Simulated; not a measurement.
# SrHfO3 (Pm-3m): following an unstable mode, part 2 of 3

Wanted: the energy along a soft mode of SrHfO3 (Pm-3m) and the structure at the end.

DFT PBEsol, scalar-relativistic, plane waves, PAW; PAW set soft_1.

So far, highest frequency on the path or at a solved wavevector (cm⁻¹): step 2 (the dispersion) 866. Also lowest frequency on the path (cm⁻¹): step 2 -176.

## 4. The mode frozen in, largest atomic shift 0.45 Å

The atoms are moved along the unstable eigenvector, the largest shift by 0.45 Å, with the cell fixed.

File input.yaml:

```yaml
crystal:
  lattice:
    - [4.1062438811, 4.1062438811, 0.0]
    - [4.1062438811, 0.0, 4.1062438811]
    - [4.1062438811, 0.0, -4.1062438811]
  atoms:
    - { symbol: Sr, position: [0.5, 0.25, 0.75] }
    - { symbol: Sr, position: [0.5, 0.75, 0.25] }
    - { symbol: Hf, position: [0.0, 0.0, 1.0] }
    - { symbol: Hf, position: [0.0, 0.5, 0.5] }
    - { symbol: O, position: [0.0, 0.7112543652, 0.7887456348] }
    - { symbol: O, position: [0.0, 0.2887456348, 0.2112543652] }
    - { symbol: O, position: [0.5, 0.2887456348, 0.2112543652] }
    - { symbol: O, position: [0.5, 0.7112543652, 0.7887456348] }
    - { symbol: O, position: [0.0774912696, 0.1725087304, 0.6725087304] }
    - { symbol: O, position: [-0.0774912696, 0.8274912696, 0.3274912696] }
kpoints:
  mp_grid: { grid: [6, 6, 6] }
hamiltonian:
  xc: pbesol
  pseudopotentials: { kind: paw, paw: { folder: soft_1 }, xc_functional: pbe }
scf:
  occupations: { method: gaussian, width: 0.02 }
output:
  forces: true
  stress: true
  eigenvalues: true
```

The run is started by

```bash
> dft run input.yaml --threads 4 --pin off --max-ram 10240MiB --backend cpu --events-out ev --progress --plain --runs-dir out
```

Numbers of over 12 decimals in the logs are rounded to 6 here.

The program printed:

```text
[...]
Crystal: 10 atoms, lattice volume = 138.473 Å³
Basis set: ecut = 420 eV, 2733 PW (Γ), exchange–correlation on 80×80×80 points (8 copies of the dense FFT grid, shifted against one another)
Bands: 65, of which v1, the nominal top of the filled ones, is band 54 counted from 1 (53 counted from 0)
Symmetry: 8 space group operations
[...]
k-points: 46 of 216
[...]
k-point 0: bands = [... 50 lower, 9.8695, 9.9019, 9.9639, 9.9943, 14.0098, 14.1852, 14.2439, 14.9560, ... 5 higher]
  k-point 1: bands = [... 50 lower, 9.7176, 9.8385, 9.8786, 9.9214, 14.2976, 14.4631, 14.5090, 15.3441, ... 5 higher]
  k-point 2: bands = [... 50 lower, 9.4942, 9.7449, 9.8113, 9.8179, 14.9905, 15.0805, 15.1639, 16.1252, ... 5 higher]
  k-point 45: bands = [... 50 lower, 9.3831, 9.3843, 9.6013, 9.8751, 15.0101, 15.6924, 16.0931, 16.3311, ... 5 higher]
[key lines of the parts left out:]
SCF converged after 11 iterations
Free energy (F): -41565.912932 eV
Fermi energy:    12.036634 eV
P = ⅓ Tr σ = -3.3933 GPa (-33.933 kbar)
```

The job ended after 8.3 s (4 threads of Arm Neoverse V1, shared host; peak memory 0.69 GiB; 32 s of CPU time).

This step gave:

```
pressure                         : -3.393 GPa
gap on the k-mesh                : 3.946 eV
energy from the undistorted cell : -35.17 meV/atom
```

The energy, extrapolated to zero smearing, is -35.17 meV/atom against the undistorted cell.

The run ends at a pressure of -3.39 GPa, with forces up to 0.36 eV/Å.

## 5. Energy along the mode, all amplitudes (two of the runs are shown above)

An imaginary frequency means negative curvature, so the energy should fall and then rise again as anharmonic terms take over.

This step gave:

| Quantity | Value |
| --- | --- |
| depth at the lowest point sampled | 35.17 meV/atom |
| largest atomic shift at that point | 0.45 Å |

Energy from the parent against largest atomic shift:

| largest atomic shift (Å) | energy from the parent (meV/atom) |
| --- | --- |
| 0.000 | 0 |
| 0.040 | -0.58 |
| 0.080 | -2.29 |
| 0.140 | -6.75 |
| 0.220 | -15.3 |
| 0.320 | -27.1 |
| 0.450 | -35.2 |
| 0.600 | -14.1 |

Displacement at unit largest shift by atom:

| atom | x (Å) | y (Å) | z (Å) | size |
| --- | --- | --- | --- | --- |
| Sr1 | 0.000 | 0.000 | 0.000 | 0.000 |
| Sr2 | 0.000 | 0.000 | 0.000 | 0.000 |
| Hf3 | 0.000 | 0.000 | 0.000 | 0.000 |
| Hf4 | 0.000 | 0.000 | 0.000 | 0.000 |
| O5 | 0.000 | 0.000 | -0.707 | 0.707 |
| O6 | 0.000 | 0.000 | 0.707 | 0.707 |
| O7 | 0.000 | 0.000 | 0.707 | 0.707 |
| O8 | 0.000 | 0.000 | -0.707 | 0.707 |
| O9 | -0.707 | 0.707 | 0.000 | 1.000 |
| O10 | 0.707 | -0.707 | 0.000 | 1.000 |

The lowest of the steps tried is at 0.45 Å, 35.2 meV/atom below the parent; the bottom of the well need not coincide with a step.

## 6. Relaxation from the frozen mode

Starting from the lowest point found, all atoms and the cell are let go, so that strain and other modes of the same symmetry can join in.

Edit input.yaml of step 4 so:

```diff
@@ -22,3 +22,3 @@
 scf:
-  occupations: { method: gaussian, width: 0.02 }
+  occupations: { method: fixed }
 output:
@@ -27 +27,10 @@
   eigenvalues: true
+  write_density: true
+  write_potential: true
+  elf: true
+  volumetric_format: npy
+relax:
+  adjacent_minimum: "off"
+  f_tol: 0.002
+  max_steps: 120
+  cell: { stress_tol: 0.03 }
```

The program printed:

```text
[...]
Crystal: 10 atoms, lattice volume = 138.473 Å³
Basis set: ecut = 420 eV, 2733 PW (Γ), exchange–correlation on 80×80×80 points (8 copies of the dense FFT grid, shifted against one another)
Bands: 65, of which v1, the nominal top of the filled ones, is band 54 counted from 1 (53 counted from 0)
Symmetry: 8 space group operations
[...]
k-points: 46 of 216
[...]
SCF iter   1: F=—  HF=-41568.332162 eV  |F-HF|=—  |Δ(HF+E_count)|=         —  Δρ=9.23e-2  dr2=9.41e0  ethr=3.10e-3  ⟨swp⟩=5.2  Hψ=10274  notcnv=0  defer=357
[...]
SCF iter  11: F=-41565.912932 eV  HF=-41565.912932 eV  |F-HF|=7.49e-9  |Δ(HF+E_count)|=   2.30e-8  Δρ=3.02e-6  dr2=1.16e-8  ethr=9.26e-11  ⟨swp⟩=22.1  Hψ=28914  notcnv=0
SCF 1 converged in 11 iterations: F = -41565.912932 eV  dr2 = 1.16e-8
[...]
relax step   1: F+E_penalty+E_count = -41565.91293228 eV  Δ(F+E_penalty+E_count) = +0.000e0 eV  max|allowed force component| = 2.518e-1 eV/Å  Δτ_max = 0.0000 Å  P = -3.393 GPa  Ω = 138.473 Å³  (11 SCF iters, dr2 threshold 1.00e-7 eV, accepted)
Crystal: 10 atoms, lattice volume = 133.700 Å³
Basis set: ecut = 420 eV, 2669 PW (Γ), exchange–correlation on 80×80×80 points (8 copies of the dense FFT grid, shifted against one another)
[...]
iter 1 solved again at ethr=1.29e-4 eV; its pass at ethr=3.10e-3 eV (dr2=1.40e-1 eV) is discarded
[...]
SCF iter   8: F=-41565.959002 eV  HF=-41565.959003 eV  |F-HF|=1.41e-7  |Δ(HF+E_count)|=   2.40e-7  Δρ=1.42e-5  dr2=2.27e-7  ethr=9.26e-10  ⟨swp⟩=20.2  Hψ=35161  notcnv=0
SCF 2 converged in 8 iterations: F = -41565.959002 eV  dr2 = 2.27e-7
relax step   2: F+E_penalty+E_count = -41565.95900249 eV  Δ(F+E_penalty+E_count) = -4.607e-2 eV  max|allowed force component| = 2.653e-1 eV/Å  Δτ_max = 0.1045 Å  P = +2.239 GPa  Ω = 133.700 Å³  energy of the carried Pulay correction = +1.138e-2 eV  (8 SCF iters, dr2 threshold 1.00e-6 eV, accepted)
Crystal: 10 atoms, lattice volume = 134.756 Å³
Basis set: ecut = 420 eV, 2685 PW (Γ), exchange–correlation on 80×80×80 points (8 copies of the dense FFT grid, shifted against one another)
[...]
SCF iter   7: F=-41565.988456 eV  HF=-41565.988456 eV  |F-HF|=5.02e-8  |Δ(HF+E_count)|=   3.41e-7  Δρ=1.12e-5  dr2=1.31e-7  ethr=9.26e-10  ⟨swp⟩=20.2  Hψ=31733  notcnv=0
SCF 3 converged in 7 iterations: F = -41565.988456 eV  dr2 = 1.31e-7
[...]
relax step   3: F+E_penalty+E_count = -41565.98845586 eV  Δ(F+E_penalty+E_count) = -2.945e-2 eV  max|allowed force component| = 8.349e-2 eV/Å  Δτ_max = 0.0589 Å  P = +0.711 GPa  Ω = 134.756 Å³  energy of the carried Pulay correction = +8.822e-3 eV  (7 SCF iters, dr2 threshold 1.00e-6 eV, accepted)
[...]
relax step   4: F+E_penalty+E_count = -41565.99233173 eV  Δ(F+E_penalty+E_count) = -3.876e-3 eV  max|allowed force component| = 2.187e-2 eV/Å  Δτ_max = 0.0136 Å  P = +0.056 GPa  Ω = 135.280 Å³  energy of the carried Pulay correction = +7.566e-3 eV  (5 SCF iters, dr2 threshold 1.00e-6 eV, accepted)
[...]
relax step   5: F+E_penalty+E_count = -41565.99259284 eV  Δ(F+E_penalty+E_count) = -2.611e-4 eV  max|allowed force component| = 1.236e-2 eV/Å  Δτ_max = 0.0081 Å  P = +0.072 GPa  Ω = 135.169 Å³  energy of the carried Pulay correction = +7.831e-3 eV  (6 SCF iters, dr2 threshold 1.02e-7 eV, rejected (line search))
[...]
relax step   6: F+E_penalty+E_count = -41565.99283440 eV  Δ(F+E_penalty+E_count) = -5.027e-4 eV  max|allowed force component| = 2.336e-3 eV/Å  Δτ_max = 0.0060 Å  P = -0.015 GPa  Ω = 135.263 Å³  energy of the carried Pulay correction = +7.607e-3 eV  (10 SCF iters, accepted)
[...]
relax step   7: F+E_penalty+E_count = -41565.99287375 eV  Δ(F+E_penalty+E_count) = -3.935e-5 eV  max|allowed force component| = 5.654e-5 eV/Å  Δτ_max = 0.0001 Å  P = -0.000 GPa  Ω = 135.251 Å³  energy of the carried Pulay correction = +7.635e-3 eV  (4 SCF iters, dr2 threshold 1.60e-8 eV, accepted)
[...]
relax step   8: F+E_penalty+E_count = -41565.98598785 eV  Δ(F+E_penalty+E_count) = +6.886e-3 eV  max|allowed force component| = 1.984e-4 eV/Å  Δτ_max = 0.0000 Å  P = -0.093 GPa  Ω = 135.251 Å³  stress off target by 1.16e-1 GPa  SCF on the basis re-selected at this cell (its energy is not comparable with the rows above)  (7 SCF iters)
[...]
relax step   9: F+E_penalty+E_count = -41565.98620066 eV  Δ(F+E_penalty+E_count) = -2.128e-4 eV  max|allowed force component| = 7.751e-5 eV/Å  Δτ_max = 0.0005 Å  P = +0.001 GPa  Ω = 135.173 Å³  energy of the carried Pulay correction = +1.886e-4 eV  (4 SCF iters, dr2 threshold 3.34e-8 eV, accepted)
[...]
SCF iter   1: F=—  HF=-41565.986010 eV  |F-HF|=—  |Δ(HF+E_count)|=         —  Δρ=6.90e-6  dr2=3.38e-8  ethr=1.05e-6  ⟨swp⟩=4.0  Hψ=18718  notcnv=0  defer=413
eigensolver tolerance schedule: the retry pair's looser diagonalisation over-reported the residual by 33651.65 of it (diagonalisation noise at an unbounded share of the residual, at the tolerance the schedule requests for it); recorded, not acted on — ethr = c·dr2/N_el stays at c = 1.0e-1
[...]
SCF iter   2: F=—  HF=-41565.986012 eV  |F-HF|=—  |Δ(HF+E_count)|=   2.10e-6  Δρ=4.43e-6  dr2=2.21e-8  ethr=3.13e-11  ⟨swp⟩=4.0  Hψ=9412  notcnv=0  defer=407
[...]
SCF iter   7: F=-41565.986012 eV  HF=-41565.986012 eV  |F-HF|=0.00e0  |Δ(HF+E_count)|=  2.18e-11  Δρ=7.23e-8  dr2=7.42e-12  ethr=1.00e-12  ⟨swp⟩=6.5  Hψ=14426  notcnv=0
SCF 10 converged in 7 iterations: F = -41565.986012 eV  dr2 = 7.42e-12
relax step  10: F+E_penalty+E_count = -41565.98601243 eV  Δ(F+E_penalty+E_count) = +1.882e-4 eV  max|allowed force component| = 8.084e-5 eV/Å  Δτ_max = 0.0000 Å  P = +0.000 GPa  Ω = 135.173 Å³  stress off target by 1.62e-3 GPa  SCF on the basis re-selected at this cell (its energy is not comparable with the rows above)  (7 SCF iters)
[...]
SCF converged after 7 iterations
Free energy (F): -41565.986012 eV
[...]
Internal energy: -41565.986012 eV  (E = F + TS)
E sigma→0 (E₀):  -41565.986012 eV
Fermi energy:    10.329222 eV
[...]
--- Forces (eV/Å), atoms counted from 1 ---
  atom   1  Sr    -0.00007239     0.00007239     0.00000000
  atom   2  Sr     0.00007239    -0.00007239     0.00000000
  atom   3  Hf    -0.00000000     0.00000000     0.00000000
  atom   4  Hf    -0.00000000     0.00000000     0.00000000
  atom   5  O      0.00000000     0.00000000    -0.00008084
  atom   6  O      0.00000000    -0.00000000     0.00008084
  atom   7  O      0.00000000    -0.00000000     0.00008084
  atom   8  O      0.00000000     0.00000000    -0.00008084
  atom   9  O     -0.00002457     0.00002457    -0.00000000
  atom  10  O      0.00002457    -0.00002457     0.00000000
  max |Σ_I F_I| component: 0.00e0 eV/Å
--- Stress (GPa, compression-positive) ---
        0.000711       0.000912       0.000000
        0.000912       0.000711       0.000000
        0.000000       0.000000      -0.001010
  P = ⅓ Tr σ = 0.0001 GPa (0.001 kbar)
--- Band table (eV; the first three rows and the last of 46) ---
  k-point 0: bands = [... 50 lower, 10.1432, 10.1691, 10.2731, 10.3292, 14.3311, 14.5991, 14.7106, 15.4491, ... 7 higher]
  k-point 1: bands = [... 50 lower, 10.0532, 10.1323, 10.1750, 10.1969, 14.6169, 14.8848, 14.9668, 15.8189, ... 7 higher]
  k-point 2: bands = [... 50 lower, 9.8430, 9.9848, 10.1280, 10.1617, 15.3179, 15.5227, 15.6011, 16.5354, ... 7 higher]
  k-point 45: bands = [... 50 lower, 9.7112, 9.7146, 9.9422, 10.1871, 15.4280, 16.0605, 16.4074, 16.7157, ... 7 higher]
--- Relaxed structure (8 steps of the walk, 7 accepted, 2 SCFs on fresh bases) ---
  F+E_penalty+E_count = -41565.98601243 eV   max|allowed force component| = 8.084e-5 eV/Å   (the final SCF, on the basis selected at the relaxed cell)
  cell:  # Å, volume = 135.1725 Å³
    - [4.078946, 4.078946, 0.0]
    - [4.085163, -0.00621695, 4.049866]
    - [4.085163, -0.00621695, -4.049866]
  atoms:
    - { symbol: Sr, position: [0.489652, 0.260348, 0.760348] }
    - { symbol: Sr, position: [0.510348, 0.739652, 0.239652] }
    - { symbol: Hf, position: [4.336808689942018e-19, 0.0, 1.0] }
    - { symbol: Hf, position: [4.336808689942018e-19, 0.5, 0.5] }
    - { symbol: O, position: [4.336808689942018e-19, 0.705701, 0.794299] }
    - { symbol: O, position: [2.168404344971009e-19, 0.294299, 0.205701] }
    - { symbol: O, position: [0.500000, 0.294299, 0.205701] }
    - { symbol: O, position: [0.500000, 0.705701, 0.794299] }
    - { symbol: O, position: [0.080860, 0.169140, 0.669140] }
    - { symbol: O, position: [-0.080860, 0.830860, 0.330860] }
```

Elapsed: 83 s, on 4 threads; peak memory 0.72 GiB.

Relaxation path:

| step | energy less that of the first step (eV) | largest force component (eV/Å) | pressure (GPa) | volume (Å³) |
| --- | --- | --- | --- | --- |
| 1 | 0.0000 | 0.2518 | -3.39 | 138.47 |
| 2 | -0.0461 | 0.2653 | 2.24 | 133.70 |
| 3 | -0.0755 | 0.0835 | 0.71 | 134.76 |
| 4 | -0.0794 | 0.0219 | 0.06 | 135.28 |
| 5 | -0.0797 | 0.0124 | 0.07 | 135.17 |
| 6 | -0.0799 | 0.0023 | -0.01 | 135.26 |
| 7 | -0.0799 | 0.0001 | 0.00 | 135.25 |
| 8* | -0.0731 | 0.0002 | -0.09 | 135.25 |
| 9 | -0.0733 | 0.0001 | 0.00 | 135.17 |
| 10* | -0.0731 | 0.0001 | 0.00 | 135.17 |

Relaxation steps marked * repeat the geometry before them on a plane-wave basis chosen anew for their cell, so energy and pressure can jump there. Relaxation step 5 was tried and not accepted.

Forces are held to the 8 operations that the run works with; a distortion that breaks them can't arise in this run.

| conventional cell, symmetrised | before | after | change |
| --- | --- | --- | --- |
| a (Å) | 5.807 | 5.769 | -0.7 % |
| b (Å) | 8.212 | 8.100 | -1.4 % |
| c (Å) | 5.807 | 5.786 | -0.4 % |
| volume (Å³/atom) | 13.85 | 13.52 | -2.4 % |

The atoms that moved most (Å, as changes of fractional coordinates times the final cell):

| atom | dx | dy | dz | length |
| --- | --- | --- | --- | --- |
| Sr2 | -0.042 | 0.042 | 0.000 | 0.060 |
| Sr1 | 0.042 | -0.042 | 0.000 | 0.060 |
| O8 | 0.000 | 0.000 | -0.045 | 0.045 |
| O5 | 0.000 | 0.000 | -0.045 | 0.045 |
| O6 | 0.000 | 0.000 | 0.045 | 0.045 |
| O7 | 0.000 | 0.000 | 0.045 | 0.045 |
| O10 | 0.014 | -0.014 | 0.000 | 0.019 |
| O9 | -0.014 | 0.014 | 0.000 | 0.019 |

Numbers from this step:

```yaml
pressure: 1.37e-4 GPa
gap_on_the_k_mesh: 4.002 eV
volume_per_atom: 13.52 Å³
```

Valence density in the bc plane of the conventional cell at fractional x = 0.500, with atoms of Sr and Hf and O within 0.2 Å of it. It is the smooth field of the valence electrons, not physical close to the nuclei.

Ten steps, logarithmic in the rise over the least value, from '_' (0 e/Å³) to '@' (47 e/Å³), each cell a mean:
```
______::--------::__________..----------..____
______..--------..____________..------..______
________..::::..________________......________
__________________________________..__________
______________________________..::::::..______
--::________________::--::....::==++==::....::
##++::__........__::++##**--..--++**++--..--**
@@##--..::----::..--##@@@@++::::==++==::::++@@
@@##--::--++++--::--##@@%%++....::::::....++%%
++--....==++++==....==++++::______________::++
....__..::====::..__......__________________..
________........______________________________
__________________________________..__________
________..::::..______________..::--::..______
______..--------..__________..::------::..____
______::--------::__________..----------..____
```
Columns run along b (8.1 Å), rows up along c (5.8 Å), edges of the conventional cell, whose origin can differ from the input's. Atoms in or near the plane, at fractional coordinates: Sr at (0.75, 0.01), Sr at (0.25, 0.99), Hf at (0.50, 0.50), Hf at (0.00, 0.50), O at (0.25, 0.42), O at (0.75, 0.58).

[end of part 2 of 3]

[Logs are printed without paths, hosts, clocks, repeated set-up lines and the standing remarks that a program may print on its own settings, such as how far it seeks lower states.]

[Hosts, paths, dates, database ids (printed as entryN), source tags and the programs' standing remarks are cut or masked in the printed files.]
